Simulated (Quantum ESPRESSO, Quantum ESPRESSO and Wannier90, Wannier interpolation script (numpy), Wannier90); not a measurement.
## TiC: spin Hall conductivity from Wannier functions

Wanted: a Wannier model of TiC with spin–orbit coupling and its spin Hall conductivity.

Method: PBE, plane waves, spinors with spin–orbit coupling; Wannier interpolation, in Quantum ESPRESSO and Wannier90.

The database entry behind the starting cell differs from later determinations by our own check (0.1 to 0.3 % short, probably kX units), so it need not match the best structure at ambient conditions.

**1. The starting structure**

The structure is cubic, space group Fm-3m (No. 225). Conventional cell: a = 4.319 Å, b = 4.319 Å, c = 4.319 Å, α = 90.00°, β = 90.00°, γ = 90.00°. Nearest to Ti lie 6 C at 2.16 Å. Nearest to C lie 6 Ti at 2.16 Å. Farther neighbours are not listed.

Coordinates:

```cif
data_structure
_symmetry_space_group_name_H-M 'Fm-3m'
_symmetry_Int_Tables_number 225
_cell_length_a 4.3186
_cell_length_b 4.3186
_cell_length_c 4.3186
_cell_angle_alpha 90.000
_cell_angle_beta 90.000
_cell_angle_gamma 90.000
_cell_volume 80.54
loop_
_atom_site_label
_atom_site_type_symbol
_atom_site_symmetry_multiplicity
_atom_site_Wyckoff_symbol
_atom_site_fract_x
_atom_site_fract_y
_atom_site_fract_z
_atom_site_occupancy
Ti1 Ti 4 a 0.00000 0.00000 0.00000 1
C1 C 4 b 0.50000 0.00000 0.00000 1
```

The cell is taken from the Crystallography Open Database. 

**2. Self-consistent run**

A spin Hall current needs spin–orbit coupling here, so the states are spinors from the start. The run fixes the density and the energy scale for the windows of the Wannier step.

Contents of scf.in:

```
&control
  calculation = 'scf', prefix = 'w', outdir = './tmp', pseudo_dir = './pseudo'
/
&system
  ibrav = 0, nat = 2, ntyp = 2
  ecutwfc = 71
  occupations = 'smearing', smearing = 'fd', degauss = 0.003675
  nbnd = 37
  noncolin = .true., lspinorb = .true.
/
&electrons
  conv_thr = 1e-09, mixing_beta = 0.4, mixing_mode = 'plain', electron_maxstep = 100
/
CELL_PARAMETERS angstrom
 0.00000000 2.15930000 2.15930000
 2.15930000 0.00000000 2.15930000
 2.15930000 2.15930000 0.00000000
ATOMIC_SPECIES
 Ti 1.0 Ti.upf
 C 1.0 C.upf
ATOMIC_POSITIONS crystal
 Ti 0.00000000 0.00000000 0.00000000
 C 0.50000000 0.50000000 0.50000000
K_POINTS automatic
 8 8 8 0 0 0
```

Run with:

```bash
$ OMP_NUM_THREADS=1 mpirun -n 4 pw.x -nk 4 -in scf.in > scf.out
```

The program printed:

```text
[excerpt: banner, timings and solver notes left out]
Program PWSCF v.7.5 starts
     bravais-lattice index     =            0
     lattice parameter (alat)  =       5.7707  a.u.
     unit-cell volume          =     135.8831 (a.u.)^3
     number of atoms/cell      =            2
     number of atomic types    =            2
     number of electrons       =        16.00
     number of Kohn-Sham states=           37
     kinetic-energy cutoff     =      71.0000  Ry
     charge density cutoff     =     284.0000  Ry
     scf convergence threshold =      1.0E-09
     mixing beta               =       0.4000
     number of iterations used =            8  plain     mixing
     Exchange-correlation= PBE
                           (   1   4   3   4   0   0   0)
     Non magnetic calculation with spin-orbit
     celldm(1)=   5.770678  celldm(2)=   0.000000  celldm(3)=   0.000000
     celldm(4)=   0.000000  celldm(5)=   0.000000  celldm(6)=   0.000000
     crystal axes: (cart. coord. in units of alat)
               a(1) = (   0.000000   0.707107   0.707107 )
               a(2) = (   0.707107   0.000000   0.707107 )
               a(3) = (   0.707107   0.707107   0.000000 )
     reciprocal axes: (cart. coord. in units 2 pi/alat)
               b(1) = ( -0.707107  0.707107  0.707107 )
               b(2) = (  0.707107 -0.707107  0.707107 )
               b(3) = (  0.707107  0.707107 -0.707107 )
     PseudoPot. # 1 for Ti read from file:
     ./pseudo/Ti.upf
     Pseudo is Norm-conserving + core correction, Zval = 12.0
     Generated using ONCVPSP code by D. R. Hamann
     PseudoPot. # 2 for C  read from file:
     ./pseudo/C.upf
     Pseudo is Norm-conserving + core correction, Zval =  4.0
     Generated using ONCVPSP code by D. R. Hamann
     atomic species   valence    mass     pseudopotential
     Ti               12.00     1.00000     Ti( 1.00)
     C                 4.00     1.00000     C ( 1.00)
     48 Sym. Ops., with inversion, found
   Cartesian axes
     site n.     atom                  positions (alat units)
         1        Ti     tau(   1) = (   0.0000000   0.0000000   0.0000000  )
         2        C      tau(   2) = (   0.7071068   0.7071068   0.7071068  )
     number of k points=    29  Fermi-Dirac smearing, width (Ry)=  0.0037
                       cart. coord. in units 2pi/alat
        k(    1) = (   0.0000000   0.0000000   0.0000000), wk =   0.0019531
        k(    2) = (   0.0883883   0.0883883  -0.0883883), wk =   0.0156250
[... cut ...]
     5.3206   5.3206  11.0877  11.0877  11.8327  11.8327  12.7167  12.7167
    16.8879  16.8879  18.0552  18.0552  18.6407  18.6407  20.1753  20.1753
    20.8364  20.8364  27.9705  27.9705  29.0988  29.0988  29.7166  29.7166
    33.8570  33.8570  36.9144  36.9144  38.4831
          k = 0.0000-0.3536 0.5303 (  1367 PWs)   bands (ev):
   -41.5443 -41.5443 -18.3768 -18.3768 -17.7850 -17.7850 -17.6320 -17.6320
     5.4560   5.4560  10.6945  10.6945  11.8074  11.8074  12.4620  12.4620
    17.4602  17.4602  17.7384  17.7384  18.8250  18.8250  20.0360  20.0360
    21.5817  21.5817  27.5601  27.5601  28.5519  28.5519  30.4263  30.4263
    33.6987  33.6987  36.3830  36.3830  38.5465
          k =-0.7071 0.1768-0.0000 (  1370 PWs)   bands (ev):
   -41.5369 -41.5369 -18.3964 -18.3964 -17.7905 -17.7905 -17.6583 -17.6583
     5.0113   5.0113  11.4767  11.4767  12.4364  12.4364  13.2789  13.2789
    16.1250  16.1250  18.4059  18.4059  18.4749  18.4749  18.9861  18.9861
    20.6786  20.6786  27.9604  27.9604  29.3129  29.3129  29.5688  29.5688
    35.0478  35.0478  36.7378  36.7378  39.0865
          k =-0.7071 0.3536 0.0000 (  1384 PWs)   bands (ev):
   -41.5369 -41.5369 -18.3861 -18.3861 -17.7794 -17.7794 -17.6845 -17.6845
     5.3387   5.3387  11.7069  11.7069  11.7453  11.7453  12.1618  12.1618
    17.7184  17.7184  17.7265  17.7265  18.4739  18.4739  20.1090  20.1090
    20.1904  20.1904  28.8830  28.8830  28.8861  28.8861  29.9755  29.9755
    33.1217  33.1217  37.7391  37.7417  37.7536
     the Fermi energy is    14.8448 ev
!    total energy              =    -130.86714134 Ry
     estimated scf accuracy    <          4.2E-11 Ry
     smearing contrib. (-TS)   =      -0.00019108 Ry
     internal energy E=F+TS    =    -130.86695026 Ry
     The total energy is F=E-TS. E is the sum of the following terms:
     one-electron contribution =     -29.07882316 Ry
     hartree contribution      =      22.69642137 Ry
     xc contribution           =     -21.77712995 Ry
     ewald contribution        =    -102.70741851 Ry
     convergence has been achieved in  12 iterations
     XML data file, charge density, pseudopotentials, collected wavefunctions
     Called by init_run:
     Called by electrons:
     Called by c_bands:
     Called by *egterg:
     Called by h_psi:
                                        0.00s GPU  (     352 calls)
     General routines
     Parallel routines
=------------------------------------------------------------------------------=
   JOB DONE.
=------------------------------------------------------------------------------=
=------------------------------------------------------------------------------=
   JOB DONE.
=------------------------------------------------------------------------------=
```

Elapsed: 12 s, on 4 MPI ranks of Arm Neoverse V1, shared host.

Numbers from this step:

```
Fermi energy : 14.84 eV
```

The run, held to time reversal, converged; its Fermi energy lies at 14.84 eV on this program's zero.

**3. Reference path**

A path that lies mostly off the mesh serves as the test of the interpolation.

Contents of bands.in:

```
&control
  calculation = 'bands', prefix = 'w', outdir = './tmp', pseudo_dir = './pseudo', verbosity = 'low'
/
&system
  ibrav = 0, nat = 2, ntyp = 2
  ecutwfc = 71
  occupations = 'smearing', smearing = 'fd', degauss = 0.003675
  nbnd = 37
  noncolin = .true., lspinorb = .true.
/
&electrons
  conv_thr = 1e-09, mixing_beta = 0.4, mixing_mode = 'plain', electron_maxstep = 100, diago_full_acc = .true.
/
CELL_PARAMETERS angstrom
 0.00000000 2.15930000 2.15930000
 2.15930000 0.00000000 2.15930000
 2.15930000 2.15930000 0.00000000
ATOMIC_SPECIES
 Ti 1.0 Ti.upf
 C 1.0 C.upf
ATOMIC_POSITIONS crystal
 Ti 0.00000000 0.00000000 0.00000000
 C 0.50000000 0.50000000 0.50000000
K_POINTS crystal_b
6
 0.00000000 0.00000000 0.00000000 10
 0.50000000 0.00000000 0.50000000 10
 0.62500000 0.25000000 0.62500000 10
 0.37500000 0.37500000 0.75000000 10
 0.00000000 0.00000000 0.00000000 10
 0.50000000 0.50000000 0.50000000 10
```

Run with:

```bash
$ OMP_NUM_THREADS=1 mpirun -n 4 pw.x -nk 4 -in bands.in > bands.out
```

The program printed:

```text
[excerpt: banner, timings and solver notes left out]
[banner, memory and clock lines left out]
     bravais-lattice index     =            0
     lattice parameter (alat)  =       5.7707  a.u.
     unit-cell volume          =     135.8831 (a.u.)^3
     number of atoms/cell      =            2
     number of atomic types    =            2
     number of electrons       =        16.00
     number of Kohn-Sham states=           37
     kinetic-energy cutoff     =      71.0000  Ry
     charge density cutoff     =     284.0000  Ry
     Exchange-correlation= PBE
[...]
31.6819  31.6819  38.9579  38.9579  40.8511
          k = 0.3536 0.3536 0.3536 (  1380 PWs)   bands (ev):
   -41.5623 -41.5623 -18.4002 -18.4002 -17.7451 -17.7451 -17.5091 -17.5091
     5.9695   5.9695   9.0048   9.0048  11.9592  11.9592  11.9644  11.9644
    17.8600  17.8600  17.8601  17.8601  19.0587  19.0587  23.1552  23.1552
    23.1634  23.1634  23.1662  23.1662  29.8616  29.8616  29.9378  29.9378
    31.8427  31.8427  39.1169  39.1169  41.4382
     XML data file, pseudopotentials, collected wavefunctions
                                        0.00s GPU  (     414 calls)
                                        0.00s GPU  (     414 calls)
```

The job ended after 12 s (4 MPI ranks).

**4. States on the Wannier mesh**

This interface needs every point of a uniform mesh, without symmetry, and many empty states for the outer window.

Contents of nscf.in:

```
&control
  calculation = 'nscf', prefix = 'w', outdir = './tmp', pseudo_dir = './pseudo', verbosity = 'low'
/
&system
  ibrav = 0, nat = 2, ntyp = 2
  ecutwfc = 71
  occupations = 'smearing', smearing = 'fd', degauss = 0.003675
  nbnd = 62
  noncolin = .true., lspinorb = .true.
  nosym = .true., noinv = .true.
/
&electrons
  conv_thr = 1e-09, mixing_beta = 0.4, mixing_mode = 'plain', electron_maxstep = 100, diago_full_acc = .true.
/
CELL_PARAMETERS angstrom
 0.00000000 2.15930000 2.15930000
 2.15930000 0.00000000 2.15930000
 2.15930000 2.15930000 0.00000000
ATOMIC_SPECIES
 Ti 1.0 Ti.upf
 C 1.0 C.upf
ATOMIC_POSITIONS crystal
 Ti 0.00000000 0.00000000 0.00000000
 C 0.50000000 0.50000000 0.50000000
K_POINTS crystal
216
 0.0000000000 0.0000000000 0.0000000000 0.00462963
 0.0000000000 0.0000000000 0.1666666667 0.00462963
 0.0000000000 0.0000000000 0.3333333333 0.00462963
 ... (the rest of the uniform mesh)
```

Run with:

```bash
$ OMP_NUM_THREADS=1 mpirun -n 4 pw.x -nk 4 -in nscf.in > nscf.out
```

The program printed:

```text
[excerpt: banner, timings and solver notes left out]
[banner, memory and clock lines left out]
     bravais-lattice index     =            0
     lattice parameter (alat)  =       5.7707  a.u.
     unit-cell volume          =     135.8831 (a.u.)^3
     number of atoms/cell      =            2
     number of atomic types    =            2
     number of electrons       =        16.00
     number of Kohn-Sham states=           62
     kinetic-energy cutoff     =      71.0000  Ry
     charge density cutoff     =     284.0000  Ry
[...]
Dense  grid:    10969 G-vectors     FFT dimensions: (  32,  32,  32)
     The potential is recalculated from file :
     ./tmp/w.save/charge-density
     Starting wfcs are   28 randomized atomic wfcs +   34 random wfcs
     Band Structure Calculation
     End of band structure calculation
     Number of k-points >= 100: set verbosity='high' to print the bands.
     the Fermi energy is    14.7783 ev
     (compare with:    14.8448 eV, computed in scf)
     XML data file, pseudopotentials, collected wavefunctions
                                        0.00s GPU  (    2028 calls)
                                        0.00s GPU  (    2028 calls)
```

The job ended after 99 s (4 MPI ranks; 6.6 min of CPU time).

**5. The interface to Wannier90**

Overlaps between neighbouring points give spreads and the position operator; the spin matrices serve the spin current.

Contents of pw2wan.in:

```
&inputpp
  outdir = './tmp', prefix = 'w', seedname = 'w'
  write_mmn = .true., write_amn = .true., write_spn = .true., spn_formatted = .true.
/
```

Run with:

```bash
$ OMP_NUM_THREADS=1 mpirun -n 4 pw2wannier90.x -in pw2wan.in > pw2wannier90.out
```

The program printed:

```text
[excerpt: banner, timings and solver notes left out]
[banner, memory and clock lines left out]
     Reading nscf_save data
     ./tmp/w.save/
     IMPORTANT: XC functional enforced from input :
     Exchange-correlation= PBE
                           (   1   4   3   4   0   0   0)
     Any further DFT definition will be discarded
     Please, verify this is what you really want
     Reading collected, re-writing distributed wavefunctions
      Spin CASE ( non-collinear )
  Wannier mode is: standalone
  -----------------
  *** Reading nnkp
  -----------------
[...]
0.000000    0.000000    0.000000  1  1  1    1.000000
[... cut ...]
  *** Compute  A projections
  Number of local k points =      216
  AMN calculated
  ---------------
  *** Compute  M
  ---------------
  Number of local k points =      216
  MMN calculated
  ------------------
  *** Compute  Spin
  ------------------
  Number of local k points =      216
  SPIN calculated
  *** Orbital terms are not computed
  *** SHC terms are not computed
  ----------------
  *** Write bands
  ----------------
  *** Plot info is not printed
  *** Parity info is not printed
  ------------
  *** Stop pp
  ------------
     Internal routines:
     Internal routines:
```

Elapsed: 36 s, on 4 MPI ranks.

**6. Subspace and localisation**

Wannier90 first disentangles the subspace, then fixes the gauge.

Contents of w.win:

```
num_wann = 26
num_bands = 54
exclude_bands = 1-8
dis_win_max = 58.35
dis_froz_max = 17.84
dis_num_iter = 200
dis_conv_tol = 1e-7
dis_mix_ratio = 0.8
num_iter = 200
conv_tol = 1e-6
conv_window = 4
num_print_cycles = 50
guiding_centres = true
spinors = true
spn_formatted = true
write_u_matrices = true
begin projections
f=0.000000,0.000000,0.000000:s;p;d
f=0.500000,0.500000,0.500000:s;p
end projections
begin unit_cell_cart
ang
 0.00000000 2.15930000 2.15930000
 2.15930000 0.00000000 2.15930000
 2.15930000 2.15930000 0.00000000
end unit_cell_cart
begin atoms_frac
Ti 0.00000000 0.00000000 0.00000000
C 0.50000000 0.50000000 0.50000000
end atoms_frac
mp_grid = 6 6 6
begin kpoints
 0.0000000000 0.0000000000 0.0000000000
 0.0000000000 0.0000000000 0.1666666667
 0.0000000000 0.0000000000 0.3333333333
 ... (the rest of the uniform mesh)
end kpoints
```

Run with:

```bash
$ OMP_NUM_THREADS=1 mpirun -n 4 wannier90.x w > wannier90.out
```

The program printed:

```text
[excerpt: banners, tables of k-points and intermediate centres left out]
                                    SYSTEM
                                    ------
                              Lattice Vectors (Ang)
                    a_1     0.000000   2.159300   2.159300
                    a_2     2.159300   0.000000   2.159300
                    a_3     2.159300   2.159300   0.000000
                   Unit Cell Volume:      20.13580  (Ang^3)
                        Reciprocal-Space Vectors (Ang^-1)
                    b_1    -1.454913   1.454913   1.454913
                    b_2     1.454913  -1.454913   1.454913
                    b_3     1.454913   1.454913  -1.454913
 *----------------------------------------------------------------------------*
 |   Site       Fractional Coordinate          Cartesian Coordinate (Ang)     |
 +----------------------------------------------------------------------------+
 | ti   1   0.00000   0.00000   0.00000   |    0.00000   0.00000   0.00000    |
 | c    1   0.50000   0.50000   0.50000   |    2.15930   2.15930   2.15930    |
 *----------------------------------------------------------------------------*
                                ------------
                                K-POINT GRID
                                ------------
             Grid size =  6 x  6 x  6      Total points =  216
 *---------------------------------- MAIN ------------------------------------*
 |  Number of Wannier Functions               :                26             |
 |  Number of Objective Wannier Functions     :                26             |
 |  Number of input Bloch states              :                54             |
[... cut ...]
 +--------------------------------------------------------------------+<-- CONV
 Initial State
      0     0.288E+02     0.0000000000       28.7932359131       6.27  <-- CONV
      1    -0.169E+01     0.3819043450       27.1049124441       6.33  <-- CONV
             <<<     Delta < 1.000E-06  over  4 iterations     >>>
             <<< Wannierisation convergence criteria satisfied >>>
 Final State
  WF centre and spread    1  ( -0.000000,  0.000000,  0.000000 )     1.63858425
  WF centre and spread    2  (  0.000000,  0.000000,  0.000000 )     1.63858425
  WF centre and spread    3  ( -0.000000, -0.000000, -0.000000 )     1.77420372
  WF centre and spread    4  (  0.000000, -0.000000, -0.000000 )     1.77420372
  WF centre and spread    5  (  0.000000, -0.000000, -0.000000 )     1.77420591
  WF centre and spread    6  ( -0.000000,  0.000000, -0.000000 )     1.77420591
  WF centre and spread    7  (  0.000000, -0.000000,  0.000000 )     1.77420591
  WF centre and spread    8  ( -0.000000, -0.000000,  0.000000 )     1.77420591
  WF centre and spread    9  ( -0.000000, -0.000000,  0.000000 )     0.66370482
  WF centre and spread   10  (  0.000000,  0.000000,  0.000000 )     0.66370482
  WF centre and spread   11  (  0.000000, -0.000000,  0.000000 )     0.85461012
  WF centre and spread   12  ( -0.000000, -0.000000,  0.000000 )     0.85461012
  WF centre and spread   13  (  0.000000,  0.000000, -0.000000 )     0.85461012
  WF centre and spread   14  (  0.000000,  0.000000, -0.000000 )     0.85461012
  WF centre and spread   15  ( -0.000000,  0.000000,  0.000000 )     0.66370481
  WF centre and spread   16  (  0.000000,  0.000000,  0.000000 )     0.66370481
  WF centre and spread   17  ( -0.000000,  0.000000,  0.000000 )     0.85461008
  WF centre and spread   18  (  0.000000, -0.000000,  0.000000 )     0.85461008
  WF centre and spread   19  (  2.159300,  2.159300,  2.159300 )     0.63611904
  WF centre and spread   20  (  2.159300,  2.159300,  2.159300 )     0.63611904
  WF centre and spread   21  (  2.159300,  2.159300,  2.159300 )     0.61477122
  WF centre and spread   22  (  2.159300,  2.159300,  2.159300 )     0.61477122
  WF centre and spread   23  (  2.159300,  2.159300,  2.159300 )     0.61477122
  WF centre and spread   24  (  2.159300,  2.159300,  2.159300 )     0.61477122
  WF centre and spread   25  (  2.159300,  2.159300,  2.159300 )     0.61477122
  WF centre and spread   26  (  2.159300,  2.159300,  2.159300 )     0.61477122
  Sum of centres and spreads ( 17.274400, 17.274400, 17.274400 )    26.66574485
         Spreads (Ang^2)       Omega I      =    16.213484062
        ================       Omega D      =     0.000001161
                               Omega OD     =    10.452259578
    Final Spread (Ang^2)       Omega Total  =    26.665744801
 Writing checkpoint file w.chk... done
 *---------------------------------------------------------------------------*
 |                               PLOTTING                                    |
 *---------------------------------------------------------------------------*
 *===========================================================================*
 *===========================================================================*
 All done: wannier90 exiting
```

Hardware: 4 MPI ranks.

Read from the output:

| Property | Result |
| --- | --- |
| gauge-invariant spread | 16.21 Å² |
| diagonal spread | 1.16e-6 Å² |
| off-diagonal spread | 10.45 Å² |
| total spread | 26.67 Å² |

[end of part 1 of 2]

[Logs and program files are shortened in this print: banners, set-up blocks, solver, clock and traceback lines can be left out without a mark of their own.]

[Logs are printed without paths, hosts, clocks, repeated set-up lines and the standing remarks that a program may print on its own settings, such as how far it seeks lower states.]

[Hosts, paths, dates, database ids (printed as entryN), source tags and the programs' standing remarks are cut or masked in the printed files.]

[Where a cell is said to come from a database of computed structures, the database is the Materials Project.]

[Lattice constants of own cells that a recipe calls measured were typed without a cited source.]
